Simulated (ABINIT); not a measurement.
## A GW chain in ABINIT: CuCl (R3m)

Wanted: ground state, empty states, screening and self-energy for CuCl (R3m).

Program: ABINIT 10.8.3. Level of theory: LDA and many-body steps on it, plane waves. Results are calculated unless marked as measured.

In doubt: a PseudoDojo file used here is known to give poor structures and forces, which bears on pressures, cells, forces and phonons.

### 1. Starting point

Symmetry: R3m, No. 160, trigonal system. The conventional cell has a = 3.834 Å, b = 3.834 Å, c = 9.206 Å, α = 90.00°, β = 90.00°, γ = 120.00°. Nearest to Cu lie 4 Cl at 2.32 to 2.38 Å. Cl has 4 Cu at 2.32 to 2.38 Å nearest. Farther neighbours and most contacts between anions are not listed.

The cell and positions are those that the Materials Project relaxed with its own functionals (PBE, PBE+U or r2SCAN), kept fixed. This is not the form that CuCl usually takes at ambient conditions.

### 2. Ground state

This step: ABINIT 10.8.3; DFT, LDA, plane waves, norm-conserving pseudopotentials.

The ground-state density comes first.

The input, run.abi:

```
acell 3*1.0 Angstrom
rprim 
  1.917158992637 1.106872260478 3.068559507900
  -1.917158992637 1.106872260478 3.068559507900
  -0.000000000000 -2.213744520957 3.068559507900
ntypat 2
znucl 29 17
natom 2
typat 1 2
xred 
  0.987294000000 0.987294000000 0.987294000000
  0.245706000000 0.245706000000 0.245706000000
pp_dirpath "pseudos"
pseudos "Cu.upf, Cl.upf"
ecut 38
ngkpt 6 6 6
nshiftk 1
shiftk 0 0 0
kptopt 1
chksymbreak 0
nband 18
occopt 1
tolvrs 1e-10
nstep 60
prtwf 0
optforces 0
optstress 0
indata_prefix "in"
outdata_prefix "out"
tmpdata_prefix "tmp"
```

Command:

```bash
$ OMP_NUM_THREADS=1 mpirun -n 8 abinit run.abi > log
```

Numbers of over 12 decimals in the logs are rounded to 6 here.

Output:

```text
.Version 10.8.3 of ABINIT. v10.8.2 released Aug 2026.

 Symmetries : space group R3 m (#160); Bravais hR (rhombohedral)
================================================================================
 Values of the parameters that define the memory need of the present run
     intxc =       0    ionmov =       0      iscf =       7    lmnmax =       6
     lnmax =       6     mgfft =      40  mpssoang =       3    mqgrid =    3001
     natom =       2  nloc_mem =       1    nspden =       1   nspinor =       1
    nsppol =       1      nsym =       6    n1xccc =    2501    ntypat =       2
    occopt =       1   xclevel =       1
-    mband =          18        mffmem =           1         mkmem =           4
       mpw =        2966          nfft =       64000          nkpt =          32
================================================================================
  Rough estimation (10% accuracy) of disk space for files :
================================================================================

--------------------------------------------------------------------------------
------------- Echo of variables that govern the present computation ------------
--------------------------------------------------------------------------------
 -outvars: echo values of preprocessed input variables --------
            acell      1.8897261259E+00  1.8897261259E+00  1.8897261259E+00 Bohr

      chksymbreak           0
             ecut      3.80000000E+01 Hartree
-          fftalg         312

              ixc       -1012
              kpt      0.00000000E+00  0.00000000E+00  0.00000000E+00
                       1.66666667E-01  0.00000000E+00  0.00000000E+00
                       3.33333333E-01  0.00000000E+00  0.00000000E+00
                       5.00000000E-01  0.00000000E+00  0.00000000E+00
                       1.66666667E-01  1.66666667E-01  0.00000000E+00
                       3.33333333E-01  1.66666667E-01  0.00000000E+00
                       5.00000000E-01  1.66666667E-01  0.00000000E+00
                      -3.33333333E-01  1.66666667E-01  0.00000000E+00
                      -1.66666667E-01  1.66666667E-01  0.00000000E+00
   [... 21 further rows ...]
                      -3.33333333E-01  5.00000000E-01  3.33333333E-01
                       5.00000000E-01  5.00000000E-01  5.00000000E-01
         kptrlatt        6    0    0      0    6    0      0    0    6
          kptrlen      4.29014447E+01
P           mkmem           4
            natom           2
            nband          18
            ngfft          40      40      40
             nkpt          32
            nstep          60
             nsym           6
           ntypat           2
              occ      2.000000  2.000000  2.000000  2.000000  2.000000  2.000000
                       2.000000  2.000000  2.000000  2.000000  2.000000  2.000000
                       2.000000  0.000000  0.000000  0.000000  0.000000  0.000000
        optforces           0
        optstress           0
            prtwf           0
            rprim      1.9171589926E+00  1.1068722605E+00  3.0685595079E+00
[...]
spgroup         160

           tolvrs      1.00000000E-10

             xred      9.8729400000E-01  9.8729400000E-01  9.8729400000E-01
[...]
znucl       29.00000   17.00000

================================================================================

 chkinp: Checking input parameters for consistency.

================================================================================
== DATASET  1 ==================================================================
-   mpi_nproc: 8, omp_nthreads: 1 (-1 if OMP is not activated)

--- !DatasetInfo
iteration_state: {dtset: 1, }
dimensions: {natom: 2, nkpt: 32, mband: 18, nsppol: 1, nspinor: 1, nspden: 1, mpw: 2966, }
cutoff_energies: {ecut:  38.0, pawecutdg:  -1.0, }
electrons: {nelect:   2.60000000E+01, charge:   0.00000000E+00, occopt:   1.00000000E+00, tsmear:   1.00000000E-02, }

 Real(R)+Recip(G) space primitive vectors, cartesian coordinates (Bohr,Bohr^-1):
 R(1)=  3.6229054  2.0916854  5.7987371  G(1)=  0.1380108  0.0796806  0.0574838
 R(2)= -3.6229054  2.0916854  5.7987371  G(2)= -0.1380108  0.0796806  0.0574838
 R(3)=  0.0000000 -4.1833709  5.7987371  G(3)=  0.0000000 -0.1593611  0.0574838
 Unit cell volume ucvol=  2.6365623E+02 bohr^3
 Angles (23,13,12)=  6.08862747E+01  6.08862747E+01  6.08862747E+01 degrees

 getcut: wavevector=  0.0000  0.0000  0.0000  ngfft=  40  40  40
         ecut(hartree)=     38.000   => boxcut(ratio)=   2.01632

--- Pseudopotential description ------------------------------------------------
- Cu Generated using ONCVPSP code by D. R. Hamann
- 29.00000  19.00000  180309                  znucl, zion, pspdat
12 -1012 2 -1 1456                            pspcod,pspxc,lmax,lloc,mmax
     nproj     2     2     2
  pspatm : epsatm=   21.75811831
         --- l  ekb(1:nproj) -->
[...]
pspatm: atomic psp has been read  and splines computed

- Cl Generated using ONCVPSP code by D. R. Hamann
- 17.00000   7.00000  180309                  znucl, zion, pspdat
12 -1012 2 -1 1016                            pspcod,pspxc,lmax,lloc,mmax
     nproj     2     2     2
  pspatm : epsatm=    8.88507506
         --- l  ekb(1:nproj) -->
[...]
2   -2.920207   -0.831515
 pspatm: atomic psp has been read  and splines computed

   7.96723027E+02                                ecore*ucvol(ha*bohr**3)
--------------------------------------------------------------------------------

_setup2: Arith. and geom. avg. npw (full set) are    2950.894    2950.874

================================================================================

--- !BeginCycle
iteration_state: {dtset: 1, }
solver: {iscf: 7, nstep: 60, nline: 4, wfoptalg: 0, }
tolerances: {tolvrs: 1.00E-10, }

     iter   Etot(hartree)      deltaE(h)  residm     vres2
 ETOT  1  -203.92785737148    -2.039E+02 3.333E-01 4.304E+03
 ETOT  2  -203.97204283237    -4.419E-02 1.737E-01 9.704E+03
 ETOT  3  -205.62172574229    -1.650E+00 3.271E-02 1.418E+03
 ETOT  4  -205.77194226635    -1.502E-01 2.146E-03 5.896E+02
 ETOT  5  -205.84497947862    -7.304E-02 2.795E-02 1.982E+02
 ETOT  6  -205.87732576075    -3.235E-02 3.400E-03 3.547E+01
 ETOT  7  -205.88338754746    -6.062E-03 5.662E-04 4.808E+00
 ETOT  8  -205.88437625332    -9.887E-04 2.646E-04 1.539E-01
 ETOT  9  -205.88440736908    -3.112E-05 2.626E-04 2.016E-02
 ETOT 10  -205.88441191621    -4.547E-06 1.038E-04 1.438E-04
 ETOT 11  -205.88441195408    -3.788E-08 9.689E-05 9.519E-06
 ETOT 12  -205.88441195652    -2.431E-09 4.324E-05 1.639E-07
 ETOT 13  -205.88441195655    -3.197E-11 3.551E-05 5.238E-09
 ETOT 14  -205.88441195655    -3.610E-12 1.812E-05 2.937E-11

 At SCF step   14       vres2   =  2.94E-11 < tolvrs=  1.00E-10 =>converged.

--- !ResultsGS
iteration_state: {dtset: 1, }
comment   : Summary of ground state results
lattice_vectors:
- [  3.6229054,   2.0916854,   5.7987371, ]
- [ -3.6229054,   2.0916854,   5.7987371, ]
- [ -0.0000000,  -4.1833709,   5.7987371, ]
lattice_lengths: [   7.15024,    7.15024,    7.15024, ]
lattice_angles: [ 60.886,  60.886,  60.886, ] # degrees, (23, 13, 12)
lattice_volume:   2.6365623E+02
convergence: {deltae: -3.610E-12, res2:  2.937E-11, residm:  1.812E-05, diffor:  0.000E+00, }
etotal    :  -2.05884412E+02
entropy   :   0.00000000E+00
fermie    :   1.54294507E-01
cartesian_stress_tensor: null
pressure_GPa: null
xred      :
- [  9.8729E-01,   9.8729E-01,   9.8729E-01, Cu]
- [  2.4571E-01,   2.4571E-01,   2.4571E-01, Cl]
cartesian_forces: null
force_length_stats: {min: null, max: null, mean: null, }

 Integrated electronic density in atomic spheres:
 ------------------------------------------------
 Atom  Sphere_radius  Integrated_density
    1        2.00000         17.37448944
    2        2.00000          5.05684535
================================================================================

 ----iterations are completed or convergence reached----

 Mean square residual over all n,k,spin=   62.478E-09; max=  18.124E-06
 reduced coordinates (array xred) for    2 atoms
       0.987294000000      0.987294000000      0.987294000000
       0.245706000000      0.245706000000      0.245706000000
 rms dE/dt=  0.0000E+00; max dE/dt=  0.0000E+00; dE/dt below (all hartree)
    1       0.000000000000      0.000000000000      0.000000000000
    2       0.000000000000      0.000000000000      0.000000000000

 cartesian coordinates (angstrom) at end:
    1      0.000000    -9.9e-13     9.088711
    2      0.000000    -2.5e-13     2.261890
 length scales=  1.889726125908  1.889726125908  1.889726125908 bohr
              =  1.000000000000  1.000000000000  1.000000000000 angstroms
 prteigrs : about to open file out_EIG
 Fermi (or HOMO) energy (hartree) =   0.15429   Average Vxc (hartree)=  -0.37769
 Eigenvalues (hartree) for nkpt=  32  k points:
 kpt#   1, nband= 18, wtk=  0.00463, kpt=  0.0000  0.0000  0.0000 (reduced coord)
  -3.90346   -2.35487   -2.35487   -2.35434   -0.46803   -0.03010   -0.03010   -0.02095
   0.09479    0.09479    0.14990    0.15429    0.15429    0.16882    0.39183    0.39183
   0.40356    0.57511
 prteigrs : prtvol=0 or 1, do not print more k-points.

--- !EnergyTerms
iteration_state     : {dtset: 1, }
comment             : Components of total free energy in Hartree
kinetic             :  9.29719712615024E+01
hartree             :  8.44595412934856E+01
xc                  : -2.75326381682369E+01
Ewald energy        : -1.02829593756506E+02
psp_core            :  3.02182515894417E+00
local_psp           : -2.24350180242072E+02
non_local_psp       : -3.16253375036682E+01
total_energy        : -2.05884411956551E+02
total_energy_eV     : -5.60240025577639E+03
band_energy         : -2.20313119447945E+01

== END DATASET(S) ==============================================================
================================================================================

 -outvars: echo values of variables after computation  --------
           etotal     -2.0588441196E+02
            nband          18
             nkpt          32
          spgroup         160
 [... the other variables as echoed above ...]

 Calculation completed.
```

Wall time 13 s (8 MPI ranks of Arm Neoverse V1, shared host); peak memory 0.56 GiB; 1.7 min of CPU time.

Numbers from this step:

```yaml
total_energy: -5602.4003 eV
gap: 0.3954 eV
k_of_the_valence_top: 0, 0, 0
k_of_the_conduction_bottom: 0, 0, 0
least_direct_gap: 0.3954 eV
```

The gap is direct, at Γ.

(Part 1 of 3 ends here.)

[Paths, hosts, dates, memory and timing lines, banners, echoed tables and standing remarks are left out of the program output.]

[Logs are printed without paths, hosts, clocks, repeated set-up lines and the standing remarks that a program may print on its own settings, such as how far it seeks lower states.]

[Runs of the session that timed out or met a known fault of the program may be left out.]

[Hosts, paths, dates, database ids (printed as entryN), source tags and the programs' standing remarks are cut or masked in the printed files.]

[G0W0 gaps are taken among the corrected bands and points alone; a level outside them can change the order at an edge.]

[Where the unnamed code stands beside ABINIT at settings called matched, ABINIT's density can come from a denser mesh and the files from another edition; pairs whose starting gaps differed by over 0.03 eV were left out, so agreement reads better than it is.]
